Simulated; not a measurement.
# O_N (−1) in a 126-atom cell of Si3N4 (P6_3/m), part 2 of 2

Wanted: the geometry of O_N at charge −1 in Si3N4 (P6_3/m), and the states that it brings. We take a cell of 126 host atoms with 1 N taken out and 1 O put in.

Plane-wave PAW DFT, PBEsol; relaxation and single points of a defect supercell at fixed charge in a uniform background.

So far. Step 2 (Geometry, PBEsol): Among the atoms that came to bonding distance: Si101–Si59 2.53 Å (from 2.91).

### 3. Single point on the relaxed structure

Level of this step: plane-wave PAW DFT, PBEsol; single point of a charged defect supercell on the structure relaxed with PBEsol; PAW set soft_1.

Defect states can disperse in a cell of this size, so the energy is taken again at a 2×2×2 shifted mesh, on the relaxed structure. This run also reports how far each state near the gap is spread.

The sampling is now a 2×2×2 shifted mesh.

qm1.point/input.yaml reads:

```yaml
crystal:
  checkpoint: "../qm1.relax.run"
  host: checkpoint
total_charge: -1
basis:
  ecutwfc: 420
  xc_grid: 2
hamiltonian:
  xc: pbesol
  pseudopotentials: { kind: paw, paw: { folder: soft_1 }, xc_functional: pbe }
kpoints:
  mp_grid: { grid: [2, 2, 2], shift: [0.5, 0.5, 0.5] }
scf:
  occupations: { method: fermi_dirac, width: 0.01 }
  max_iter: 80
output:
  forces: true
  eigenvalues: true
  charged_corrections:
    epsilon: [4.29, 4.29, 4.37]
    static_epsilon: [8.29, 8.29, 8.25]
    defect_position: [0.576408, 0.453208, 0.583333]
  eigenstates: { localisation: true }
  populations: true
  band_densities: [{ bands: [v1, v1] }, { bands: [c1, c1] }]
  write_density: true
  write_potential: true
  volumetric_format: npy
checkpoint:
  read: "../qm1.relax.run"
  write: "../qm1.point.run"
  compress: false
  write_wavefunctions: false
  write_every: 100000
```

Started as:

```sh
$ dft run input.yaml --threads 8 --pin off --max-ram 22609MiB --backend cpu --events-out ev --progress --plain --runs-dir out
```

Numbers of over 12 decimals in the logs are rounded to 6 here.

The log of the run:

```text
[...]
crystal.checkpoint: the structure is that of <dir>, a `relax` run, at its step 19: its result, under pbesol at a charge of -1 e; 126 atoms read, 0 with a starting moment; crystal.structure_sha256 for this input is
[...]
Crystal: 126 atoms, lattice volume = 1318.628 Å³
Basis set: ecut = 420 eV, 25805 PW (Γ), exchange–correlation on 180×180×120 points (8 copies of the dense FFT grid, shifted against one another)
Bands: 415, of which v1, the nominal top of the filled ones, is band 289 counted from 1 (288 counted from 0)
Symmetry: 1 space group operations
[...]
k-points: 4 of 8 (time reversal used)
[...]
iter 1 solved again at ethr=7.49e-8 eV; its pass at ethr=3.10e-3 eV (dr2=4.33e-4 eV) is discarded
[...]
SCF iter   4: F=-61132.741050 eV  HF=-61132.741050 eV  |F-HF|=1.76e-8  |Δ(HF+E_count)|=   3.15e-8  Δρ=1.14e-6  dr2=2.36e-8  ethr=1.73e-11  ⟨swp⟩=15.5  Hψ=11613  notcnv=0
SCF 1 converged in 4 iterations: F = -61132.741050 eV  dr2 = 2.36e-8
[...]
SCF converged after 4 iterations
Free energy (F): -61132.741050 eV
[...]
Internal energy: -61132.741050 eV  (E = F + TS)
E sigma→0 (E₀):  -61132.741050 eV
Fermi energy:    10.977220 eV
[...]
--- Forces (eV/Å), atoms counted from 1 ---
  atom   1  Si     0.00044661    -0.00016695    -0.00089896
  atom   2  Si     0.00226909    -0.00100387     0.00092318
  [... 38 atoms left out ...]
  atom  41  N      0.00171372    -0.00391046     0.00142238
  [... 14 atoms left out ...]
  atom  56  Si     0.00290270     0.00033948     0.00211554
  [... 2 atoms left out ...]
  atom  59  Si     0.00544352    -0.00125740     0.00744662
  [... 6 atoms left out ...]
  atom  66  N     -0.00148342    -0.00340573     0.00115071
  [... 14 atoms left out ...]
  atom  81  N     -0.00220113     0.00060976    -0.00566308
  [... 1 atom left out ...]
  atom  83  O     -0.00748404     0.00997757    -0.00534350
  [... 17 atoms left out ...]
  atom 101  Si     0.00100297    -0.00121324     0.00041822
  [... 6 atoms left out ...]
  atom 108  N      0.00117820    -0.00173104     0.00087965
  [... 7 atoms left out ...]
  atom 116  N      0.00112781    -0.00143892    -0.00023982
  [... 8 atoms left out ...]
  atom 125  N     -0.00071289     0.00212960    -0.00049381
  [... 1 atom left out ...]
  max |Σ_I F_I| component: 3.92e-5 eV/Å
[...]
F Makov-Payne    = n/a  (the rows are of the electrons' constant alone; dft place-levels tells what screens the charge)
[...]
--- Band table (eV) ---
[...]
[... further k-points left out ...]
--- Löwdin populations: 126 sites ---
  site symbol       q [e]
     0     Si      2.6500
     1     Si      2.6495
  [... 38 atoms left out ...]
    40      N      5.9009
  [... 14 atoms left out ...]
    55     Si      2.5971
  [... 2 atoms left out ...]
    58     Si      2.8137
  [... 6 atoms left out ...]
    65      N      5.8976
  [... 14 atoms left out ...]
    80      N      5.8847
  [... 1 atom left out ...]
    82      O      6.7401
  [... 17 atoms left out ...]
   100     Si      3.1580
  [... 6 atoms left out ...]
   107      N      5.9036
  [... 7 atoms left out ...]
   115      N      5.8961
  [... 8 atoms left out ...]
   124      N      5.8752
  [... 1 atom left out ...]
  spilling = 0.014184 (of n_electrons = 578.000000)
--- Band densities, each state counted as filled ---
  window                                       electrons  max residual (eV)  cut levels
  bands: [v1, v1]                               2.000000             1.8e-9           0
  bands: [c1, c1]                               2.000000             1.1e-4           0
```

Wall time 2 min (8 threads of Arm Neoverse V2, shared host); peak memory 9.1 GiB; 15 min of CPU time.

Under PBEsol at a 2×2×2 shifted mesh the largest force component on this structure is 0.01 eV/Å.

From eigenstates.tsv, first k-point; energies on the run's zero. The participation number counts the atoms that a state is spread over, of 126; bands count from 0.

| spin | band | energy (eV) | occupation | participation | largest share on | share |
| --- | --- | --- | --- | --- | --- | --- |
| both | 283 | 7.668 | 2.00 | 45.6 | N41 | 0.07 |
| both | 284 | 7.710 | 2.00 | 29.9 | N61 | 0.09 |
| both | 285 | 7.818 | 2.00 | 35.6 | N104 | 0.08 |
| both | 286 | 7.862 | 2.00 | 45.9 | N24 | 0.07 |
| both | 287 | 7.976 | 2.00 | 15.1 | N108 | 0.15 |
| both | 288 | 9.436 | 2.00 | 6.8 | Si101 | 0.30 |
| both | 289 | 12.545 | 0.00 | 21.6 | Si101 | 0.16 |
| both | 290 | 12.612 | 0.00 | 100.4 | Si13 | 0.02 |
| both | 291 | 12.702 | 0.00 | 109.3 | Si92 | 0.02 |
| both | 292 | 12.756 | 0.00 | 91.6 | Si3 | 0.03 |
| both | 293 | 12.887 | 0.00 | 77.3 | Si52 | 0.04 |

Under PBEsol at the first k-point of a 2×2×2 shifted mesh, the highest filled state is spread over 7 of 126 atoms, and the lowest empty one, 3.11 eV above it, is spread over 22 of 126 atoms.

Valence electrons by atom (Löwdin), nearest atoms first, with the excess over far atoms of the same element, which can also hold differences between inequivalent host sites (the log counts sites from 0):

| atom | distance from the centre (Å) | electrons | excess |
| --- | --- | --- | --- |
| O83 | 0.97 | 6.740 | - |
| Si59 | 1.52 | 2.814 | 0.165 |
| Si101 | 1.73 | 3.158 | 0.509 |
| Si56 | 1.99 | 2.597 | -0.052 |
| N116 | 2.73 | 5.896 | -0.013 |
| N66 | 2.80 | 5.898 | -0.011 |
| N81 | 2.81 | 5.885 | -0.024 |
| N125 | 2.84 | 5.875 | -0.034 |

Smooth density of the highest filled band in the ac plane at fractional y = 0.453, through the centre, with atoms of Si and N and O within 0.45 Å of it.

Values in Å⁻³, 13 rows by 16 columns, each cell a mean:
```
0.00 0.00 0.00 0.00 0.00 0.00 0.00 0.00 0.00 0.02 0.00 0.00 0.00 0.00 0.00 0.00
0.00 0.00 0.00 0.00 0.00 0.00 0.00 0.00 0.01 0.03 0.00 0.00 0.00 0.00 0.00 0.00
0.00 0.00 0.00 0.00 0.00 0.00 0.00 0.00 0.00 0.01 0.01 0.00 0.00 0.00 0.00 0.00
0.00 0.00 0.00 0.00 0.00 0.00 0.00 0.00 0.01 0.07 0.07 0.01 0.00 0.00 0.00 0.00
0.00 0.00 0.00 0.00 0.00 0.00 0.00 0.00 0.01 0.07 0.11 0.02 0.00 0.00 0.00 0.00
0.00 0.00 0.00 0.00 0.00 0.00 0.00 0.00 0.21 0.04 0.06 0.01 0.00 0.00 0.00 0.00
0.00 0.00 0.00 0.00 0.00 0.00 0.00 0.03 0.16 0.03 0.02 0.00 0.00 0.00 0.00 0.00
0.00 0.00 0.00 0.00 0.00 0.00 0.00 0.01 0.01 0.00 0.00 0.00 0.00 0.00 0.00 0.00
0.00 0.00 0.00 0.00 0.00 0.00 0.00 0.00 0.00 0.00 0.00 0.00 0.00 0.00 0.00 0.00
0.00 0.00 0.00 0.00 0.00 0.00 0.00 0.00 0.00 0.01 0.00 0.00 0.00 0.00 0.00 0.00
0.00 0.00 0.00 0.00 0.00 0.00 0.00 0.00 0.00 0.01 0.00 0.00 0.00 0.00 0.00 0.00
0.00 0.00 0.00 0.00 0.00 0.00 0.00 0.00 0.00 0.00 0.00 0.00 0.00 0.00 0.00 0.00
0.00 0.00 0.00 0.00 0.00 0.00 0.00 0.00 0.00 0.01 0.00 0.00 0.00 0.00 0.00 0.00
```
Columns run along a (13.2 Å), rows up along c (8.7 Å). Atoms in or near the plane, at fractional coordinates: Si at (0.35, 0.25), Si at (0.14, 0.08), N at (0.21, 0.25), N at (0.88, 0.25), N at (0.59, 0.25), Si at (0.35, 0.58), Si at (0.14, 0.42), N at (0.21, 0.58), N at (0.88, 0.59), O at (0.51, 0.51), Si at (0.35, 0.92), Si at (0.14, 0.75), N at (0.21, 0.92), N at (0.88, 0.92) and more.

Smooth density of the lowest empty band in the ac plane at fractional y = 0.453, through the centre, with atoms of Si and N and O within 0.45 Å of it.

Ten steps, logarithmic in the rise over the least value, from '0' (0.00 Å⁻³) to '9' (0.14 Å⁻³), each cell a mean:
```
0112210211111000111111110000111001000
0112101321110000000356541001221011100
0112101221111000001479851001221012100
0011100110122100000256532200221001100
0011100000111100012345666420111001100
0000000000111000134678998630000000000
0001100000011100135789998641000000000
0012210000012110134678987531000000000
0011110100011111122456664310000000000
0011100100011122222323222100000000000
0011101100011122235652244310000000000
0011110000011111234663466410110000000
0001100000000000014761566411110000000
0001000000000000013444676411100111000
0012210000010000012334665310011110000
0012210000011000001113554200122210000
0012211110011000000112332001222111000
0012101210000000000245310001221021100
0011100100122100000157641001110122100
0011100000123200122223321000000121100
0001100000122200234555432100000011000
0001100000011100245677764310000000000
0012210000011000245677765310000000000
0012310000011000234566653200000000000
```
Columns run along a (13.2 Å), rows up along c (8.7 Å). Atoms in or near the plane, at fractional coordinates: Si at (0.35, 0.25), Si at (0.14, 0.08), N at (0.21, 0.25), N at (0.88, 0.25), N at (0.59, 0.25), Si at (0.35, 0.58), Si at (0.14, 0.42), N at (0.21, 0.58), N at (0.88, 0.59), O at (0.51, 0.51), Si at (0.35, 0.92), Si at (0.14, 0.75), N at (0.21, 0.92), N at (0.88, 0.92) and more.

Electrostatic potential energy in the ac plane at fractional y = 0.453, through the centre, with atoms of Si and N and O within 0.45 Å of it. With pseudopotentials it is smooth inside the atoms' cores, unlike the true potential.

Ten even steps from '0' (-32 eV) to '9' (13 eV), each cell a mean:
```
9998775114730137999962379999988742699
9999883001513316899820059999988610389
9998874003611226999820059999988721499
9987545457852258999973489999999876899
9984111589887789999998888999999998889
9972272379998899999998778999999998889
9973131489988889999998777999999998889
9986323578865578999999888999999988899
9998775115721137999999999999988743699
9999883002513316898789999999988610389
9998874003612226984128899999988621499
9997545457742258972005778999999876899
9984111589887789994126557899999998889
9972262379998899999887557899999998889
9973131489988899999998778999999998889
9986323578865578999997789999999888899
9998775115721137999961269999988743699
9999883002513316899820049999887500389
9998884003611127999940059999988621599
9997545457852358999985579999998876899
9984111589887789999997778999999998889
9973262379998899999987557899999998889
9973131489988899999987667999999998889
9986313678875578999998778999999988899
```
Columns run along a (13.2 Å; values clipped at the 3rd and 97th percentile), rows up along c (8.7 Å). Atoms in or near the plane, at fractional coordinates: Si at (0.35, 0.25), Si at (0.14, 0.08), N at (0.21, 0.25), N at (0.88, 0.25), N at (0.59, 0.25), Si at (0.35, 0.58), Si at (0.14, 0.42), N at (0.21, 0.58), N at (0.88, 0.59), O at (0.51, 0.51), Si at (0.35, 0.92), Si at (0.14, 0.75), N at (0.21, 0.92), N at (0.88, 0.92) and more.

### 4. Results

```yaml
charge: −1
total_moment: none, the run has no spin polarisation
energy_gained_in_the_first_finished_relaxation_of_this_state_as_set_up: 7.43 eV, from the randomly displaced start
largest_displacement_from_the_ideal_sites: 0.97 Å
neighbours_of_o83: Si 1.62, Si 1.67, N 2.34, N 2.45, Si 2.48, N 2.51 Å
correction_by_place_levels_image_charge_and_alignment_pbesol: 0.17 eV
move_of_o83_off_its_site: 0.97 Å
highest_filled_state_at_the_first_k_point: spread over 7 of 126 atoms
lowest_empty_state_at_the_first_k_point: 3.11 eV above it, spread over 22 of 126 atoms
```

In words: At charge −1 the cell relaxes by 7.43 eV from its start (a figure that depends in part on that start) in its first finished relaxation; after the last one (PBEsol) atoms stand up to 0.97 Å from the ideal sites; at the first k-point the highest filled state is spread over 7 of 126 atoms and the lowest empty one lies 3.11 eV above it. place-levels (PBEsol) holds charge −1 at 0 μB, and puts (0/−1) at 2.56 eV (no change of the lowest state) above the valence top, with a gap of 4.19 eV. The energy fell by 7.429 eV from the randomly displaced start; against the sites as typed, O83 ends farthest off, by 0.97 Å, once the mean shift is taken out. O83 ends 0.97 Å from where it was put, so the defect's name tells the start alone. Against a neutral run at the same places, place-levels reads the difference in charge as narrow (1.32 Å where it is widest against the cell, wide from 1.51 Å); the carrier so read can be that of either run. Keep in mind: the images are only 8.7 Å apart; PBEsol makes the gap too small and tends to spread out bound carriers.

[Logs are printed without paths, hosts, clocks, repeated set-up lines and the standing remarks that a program may print on its own settings, such as how far it seeks lower states.]

[Hosts, paths, dates, database ids (printed as entryN), source tags and the programs' standing remarks are cut or masked in the printed files.]

[A defect's name tells the site on which it was built; relaxed atoms can leave that site.]

[For some hosts the program warned that the k-mesh of the response run may be too coarse for force constants and the static dielectric constant; such warnings are not shown here.]
